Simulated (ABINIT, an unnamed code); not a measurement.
# A GW chain in ABINIT: BaO (Fm-3m)

How does a plane-wave GW calculation on BaO (Fm-3m) run from the first input to the gap?

Method: PBE and many-body steps on it, plane waves, in ABINIT 10.8.3.

Most raw output is cut from this account.

The database entry behind the starting cell differs from later determinations by our own check (about 0.7 % short), so it need not match the best structure at ambient conditions.

### 1. The starting structure

The structure is cubic, space group Fm-3m (No. 225). Conventional cell: a = 5.500 Å, b = 5.500 Å, c = 5.500 Å, α = 90.00°, β = 90.00°, γ = 90.00°. Ba has 6 O at 2.75 Å nearest. Nearest to O lie 6 Ba at 2.75 Å. Farther neighbours and most contacts between anions are not listed.

The cell and positions come from the Crystallography Open Database and are kept as given unless a step says otherwise. Spin-orbit coupling is left out unless a step names it.

### 2. Ground state

This step: ABINIT 10.8.3; DFT, PBE, plane waves, norm-conserving pseudopotentials.

The ground-state density comes first.

Contents of run.abi:

```
acell 3*1.0 Angstrom
rprim 
  -0.000000000000 2.750000000000 2.750000000000
  2.750000000000 -0.000000000000 2.750000000000
  2.750000000000 2.750000000000 -0.000000000000
ntypat 2
znucl 56 8
natom 2
typat 1 2
xred 
  0.000000000000 0.000000000000 0.000000000000
  0.500000000000 0.500000000000 0.500000000000
pp_dirpath "pseudos"
pseudos "Ba.upf, O.upf"
ecut 36
ngkpt 6 6 6
nshiftk 1
shiftk 0 0 0
kptopt 1
chksymbreak 0
nband 13
occopt 1
tolvrs 1e-10
nstep 60
prtwf 0
optforces 0
optstress 0
indata_prefix "in"
outdata_prefix "out"
tmpdata_prefix "tmp"
```

Command:

```sh
$ OMP_NUM_THREADS=1 mpirun -n 8 abinit run.abi > log
```

The job ended after 13 s (8 MPI ranks of Intel Xeon Platinum 8259CL at 2.50GHz (Skylake/Cascade Lake), shared host; peak memory 0.61 GiB; 99 s of CPU time).

Numbers from this step:

```
total energy               : -1217.1409 eV
gap                        : 1.939 eV
k of the valence top       : 0.5, 0.5, 0
k of the conduction bottom : 0.5, 0.5, 0
least direct gap           : 1.939 eV
```

The gap is direct, at (0.500, 0.500, 0.000).

### 3. Bands along the symmetry lines

Levels along a band path, at the cheap level, show where the edges lie and whether the meshes to come will hold them.

Contents of run.abi:

```
acell 3*1.0 Angstrom
rprim 
  -0.000000000000 2.750000000000 2.750000000000
  2.750000000000 -0.000000000000 2.750000000000
  2.750000000000 2.750000000000 -0.000000000000
ntypat 2
znucl 56 8
natom 2
typat 1 2
xred 
  0.000000000000 0.000000000000 0.000000000000
  0.500000000000 0.500000000000 0.500000000000
pp_dirpath "pseudos"
pseudos "Ba.upf, O.upf"
ecut 36
iscf -2
irdden 1
kptopt 0
nkpt 50
kpt 
  0.00000000 0.00000000 0.00000000
  0.06250000 0.00000000 0.06250000
  0.12500000 0.00000000 0.12500000
  0.18750000 0.00000000 0.18750000
  0.25000000 0.00000000 0.25000000
  0.31250000 0.00000000 0.31250000
  0.37500000 0.00000000 0.37500000
  0.43750000 0.00000000 0.43750000
  0.50000000 0.00000000 0.50000000
  0.51562500 0.03125000 0.51562500
  0.53125000 0.06250000 0.53125000
  0.54687500 0.09375000 0.54687500
  0.56250000 0.12500000 0.56250000
  0.57812500 0.15625000 0.57812500
  0.59375000 0.18750000 0.59375000
  0.60937500 0.21875000 0.60937500
  0.62500000 0.25000000 0.62500000
  0.37500000 0.37500000 0.75000000
  0.32812500 0.32812500 0.65625000
  0.28125000 0.28125000 0.56250000
  0.23437500 0.23437500 0.46875000
  0.18750000 0.18750000 0.37500000
  0.14062500 0.14062500 0.28125000
  0.09375000 0.09375000 0.18750000
  0.04687500 0.04687500 0.09375000
  0.00000000 0.00000000 0.00000000
  0.06250000 0.06250000 0.06250000
  0.12500000 0.12500000 0.12500000
  0.18750000 0.18750000 0.18750000
  0.25000000 0.25000000 0.25000000
  0.31250000 0.31250000 0.31250000
  0.37500000 0.37500000 0.37500000
  0.43750000 0.43750000 0.43750000
  0.50000000 0.50000000 0.50000000
  0.50000000 0.46875000 0.53125000
  0.50000000 0.43750000 0.56250000
  0.50000000 0.40625000 0.59375000
  0.50000000 0.37500000 0.62500000
  0.50000000 0.34375000 0.65625000
  0.50000000 0.31250000 0.68750000
  0.50000000 0.28125000 0.71875000
  0.50000000 0.25000000 0.75000000
  0.50000000 0.21875000 0.71875000
  0.50000000 0.18750000 0.68750000
  0.50000000 0.15625000 0.65625000
  0.50000000 0.12500000 0.62500000
  0.50000000 0.09375000 0.59375000
  0.50000000 0.06250000 0.56250000
  0.50000000 0.03125000 0.53125000
  0.50000000 0.00000000 0.50000000
istwfk *1
nband 15
nbdbuf 2
tolwfr 1e-08
nstep 40
prtwf 0
prtvol 0
indata_prefix "in"
outdata_prefix "out"
tmpdata_prefix "tmp"
```

Run time: 12 s. Hardware: 8 MPI ranks; peak memory 0.56 GiB.

This step gave:

| Item | Value |
| --- | --- |
| gap | 1.939 eV |
| k of the valence top | 0.5, 0, 0.5 |
| k of the conduction bottom | 0.5, 0, 0.5 |
| least direct gap | 1.939 eV |

The gap is 1.939 eV, as in the run before at this level.

The electronic bands at the labelled points (eV, zero at the top of the highest filled band; v1 is the highest filled band, c1 the lowest empty one):

| point | v4 | v3 | v2 | v1 | c1 | c2 | c3 | c4 |
| --- | --- | --- | --- | --- | --- | --- | --- | --- |
| Γ | -10.36 | -0.44 | -0.44 | -0.44 | 3.66 | 4.70 | 4.70 | 4.70 |
| halfway | -10.65 | -1.42 | -0.41 | -0.41 | 2.95 | 5.34 | 6.95 | 6.95 |
| X | -10.98 | -0.21 | -0.21 | 0.00 | 1.94 | 6.08 | 9.02 | 9.41 |
| halfway | -10.93 | -0.46 | -0.39 | -0.04 | 2.34 | 6.41 | 7.98 | 9.22 |
| U | -10.81 | -0.99 | -0.81 | -0.16 | 3.39 | 6.59 | 7.12 | 8.67 |
| jump to K | -10.81 | -0.99 | -0.81 | -0.16 | 3.39 | 6.59 | 7.12 | 8.67 |
| halfway | -10.40 | -1.62 | -1.36 | -0.49 | 4.32 | 5.71 | 5.83 | 6.90 |
| Γ | -10.36 | -0.44 | -0.44 | -0.44 | 3.66 | 4.70 | 4.70 | 4.70 |
| halfway | -10.43 | -1.38 | -1.06 | -1.06 | 4.45 | 5.78 | 5.78 | 5.91 |
| L | -10.49 | -2.06 | -1.57 | -1.57 | 4.96 | 7.24 | 7.24 | 8.19 |
| halfway | -10.47 | -1.61 | -0.98 | -0.92 | 4.86 | 5.46 | 7.93 | 7.99 |
| W | -10.43 | -1.42 | -0.22 | -0.22 | 4.60 | 4.60 | 6.96 | 9.90 |
| halfway | -10.71 | -0.85 | -0.27 | -0.08 | 2.71 | 6.58 | 7.07 | 9.42 |
| X | -10.98 | -0.21 | -0.21 | 0.00 | 1.94 | 6.08 | 9.02 | 9.41 |

### 4. Empty states on the mesh, 6×6×6 mesh, 128 bands

The sums over transitions need many empty states on a uniform mesh; this step solves for them.

Contents of run.abi:

```
acell 3*1.0 Angstrom
rprim 
  -0.000000000000 2.750000000000 2.750000000000
  2.750000000000 -0.000000000000 2.750000000000
  2.750000000000 2.750000000000 -0.000000000000
ntypat 2
znucl 56 8
natom 2
typat 1 2
xred 
  0.000000000000 0.000000000000 0.000000000000
  0.500000000000 0.500000000000 0.500000000000
pp_dirpath "pseudos"
pseudos "Ba.upf, O.upf"
ecut 36
ngkpt 6 6 6
nshiftk 1
shiftk 0 0 0
kptopt 1
chksymbreak 0
irdden 1
istwfk *1
nband 128
prtvol 0
optdriver 6
gwr_task "HDIAGO"
paral_kgb 0
occopt 1
indata_prefix "in"
outdata_prefix "out"
tmpdata_prefix "tmp"
```

Wall time 60 s (8 MPI ranks); peak memory 4.1 GiB.

This step gave:

- gap: 1.938 eV
- k of the valence top: 0.5, 0.5, 0
- k of the conduction bottom: 0.5, 0.5, 0
- least direct gap: 1.938 eV
- k points computed: 16
- lowest point of the top converged band, above the valence top: 100.9182 eV

On this mesh the gap is 1.938 eV.

### 5. Screening, 6×6×6 mesh, 120 bands, screening to 179.6 eV

The RPA dielectric matrix is built and inverted for each q.

This step: RPA screening on PBE, plane waves, norm-conserving pseudopotentials.

run.abi: that of step 4 with these lines changed.

```diff
@@ -20,10 +20,11 @@
 chksymbreak 0
-irdden 1
 istwfk *1
-nband 128
-prtvol 0
-optdriver 6
-gwr_task "HDIAGO"
-paral_kgb 0
 occopt 1
+irdwfk 1
+optdriver 3
+nband 120
+ecuteps 6.6
+inclvkb 2
+awtr 1
+symchi 1
 indata_prefix "in"
```

Wall time 2.8 min (8 MPI ranks); peak memory 2.2 GiB; 22 min of CPU time.

This step gave:

```
ε∞ with local fields, on this mesh, along the program's q direction : 4.014
the same without local fields                                       : 4.493
plasma frequency                                                    : 23.03 eV
plane waves in the screening matrix                                 : 259
```

Local fields lower ε∞ by 11 %.

### 6. Self-energy, 6×6×6 mesh, 120 bands, screening to 179.6 eV

The self-energy is evaluated for the states that the input lists, and the levels follow from it, in one-shot runs by the linearised quasiparticle equation.

This step: G0W0 on PBE, plane waves, norm-conserving pseudopotentials.

run.abi: that of step 5 with these lines changed.

```diff
@@ -23,8 +23,17 @@
 irdwfk 1
-optdriver 3
+optdriver 4
 nband 120
+gwcalctyp 0
+ecutsigx 36
+symsigma 1
+nkptgw 2
+kptgw 
+  0.5000000000 0.5000000000 0.0000000000
+  0.0000000000 0.0000000000 0.0000000000
+bdgw 
+  6 10
+  6 12
 ecuteps 6.6
-inclvkb 2
-awtr 1
-symchi 1
+irdscr 1
+ppmodel 1
 indata_prefix "in"
```

It took 28 s on 8 MPI ranks; peak memory 2.3 GiB; 3.6 min of CPU time.

Numbers from this step:

| Quantity | Value |
| --- | --- |
| G0W0 gap on the points computed | 2.909 eV |
| starting gap on the mesh | 1.938 eV |
| k of the valence top | 0.5, 0.5, 0 |
| k of the conduction bottom | 0.5, 0.5, 0 |
| Z at the valence top | 0.768 |
| Z at the conduction bottom | 0.847 |
| least direct G0W0 gap on the computed points | 2.909 eV |

The gap on the mesh goes from 1.94 eV to 2.91 eV, a correction of +0.97 eV.

Limits: finite bands, cutoff and mesh; no spin-orbit coupling. v1 is the top filled band, c1 the lowest empty one. Levels before and after the correction, in eV, zero at the valence-band top of each column:

|  | conduction bottom | valence top |
| --- | --- | --- |
| Kohn-Sham | 1.94 | 0.00 |
| G0W0 | 2.91 | 0.00 |

|  | level | energy (eV) |
| --- | --- | --- |
| Kohn-Sham | (0.5 0.5 0) v3-v2 | -0.213 |
| Kohn-Sham | (0.5 0.5 0) v1 | 0.000 |
| Kohn-Sham | (0.5 0.5 0) c1 | 1.938 |
| Kohn-Sham | (0.5 0.5 0) c2 | 6.085 |
| G0W0 | (0.5 0.5 0) v3-v2 | -0.203 |
| G0W0 | (0.5 0.5 0) v1 | 0.000 |
| G0W0 | (0.5 0.5 0) c1 | 2.909 |
| G0W0 | (0.5 0.5 0) c2 | 7.450 |

### 7. Where the time went

Times are wall times on 8 MPI ranks of Intel Xeon Platinum 8259CL at 2.50GHz (Skylake/Cascade Lake), shared host, good to a factor of about two.

| step | time | share | memory (GiB) |
| --- | --- | --- | --- |
| ground state | 13 s | 5 % | 0.61 |
| bands along the symmetry lines | 12 s | 4 % | 0.56 |
| empty states on the mesh | 60 s | 21 % | 4.1 |
| screening | 2.8 min | 60 % | 2.2 |
| self-energy | 28 s | 10 % | 2.3 |

### 8. Summary of results

```
PBE gap              : 1.94 eV, direct
G0W0 gap on the mesh : 2.91 eV
GW settings          : 6×6×6 mesh, 120 bands, screening to 179.6 eV, Godby-Needs plasmon pole
known limits         : not at the basis limit; no spin-orbit coupling
```

G0W0 moves the gap on the mesh from 1.94 eV to 2.91 eV (+0.97 eV), with Z of 0.77 and 0.85 at the edges. Local fields lower the RPA ε∞ on this mesh from 4.49 to 4.01. Only 2 of the mesh's irreducible points were corrected, so a valley elsewhere could overtake. The dearest step here is «screening». Bands and cutoff are finite, so the gap is not at the basis limit. The miss can reach some tenths of an eV and take either sign; the mesh is an error of its own. In the G0W0 run levels were corrected at 2 k points alone, so a gap called «on the mesh» is the least over those, and an edge elsewhere would be missed. The many-body steps are scalar-relativistic: spin-orbit coupling is not in them.

[Paths, hosts, dates, memory and timing lines, banners, echoed tables and standing remarks are left out of the program output.]

[Logs are printed without paths, hosts, clocks, repeated set-up lines and the standing remarks that a program may print on its own settings, such as how far it seeks lower states.]

[Runs of the session that timed out or met a known fault of the program may be left out.]

[Hosts, paths, dates, database ids (printed as entryN), source tags and the programs' standing remarks are cut or masked in the printed files.]

[G0W0 gaps are taken among the corrected bands and points alone; a level outside them can change the order at an edge.]

[Where the unnamed code stands beside ABINIT at settings called matched, ABINIT's density can come from a denser mesh and the files from another edition; pairs whose starting gaps differed by over 0.03 eV were left out, so agreement reads better than it is.]
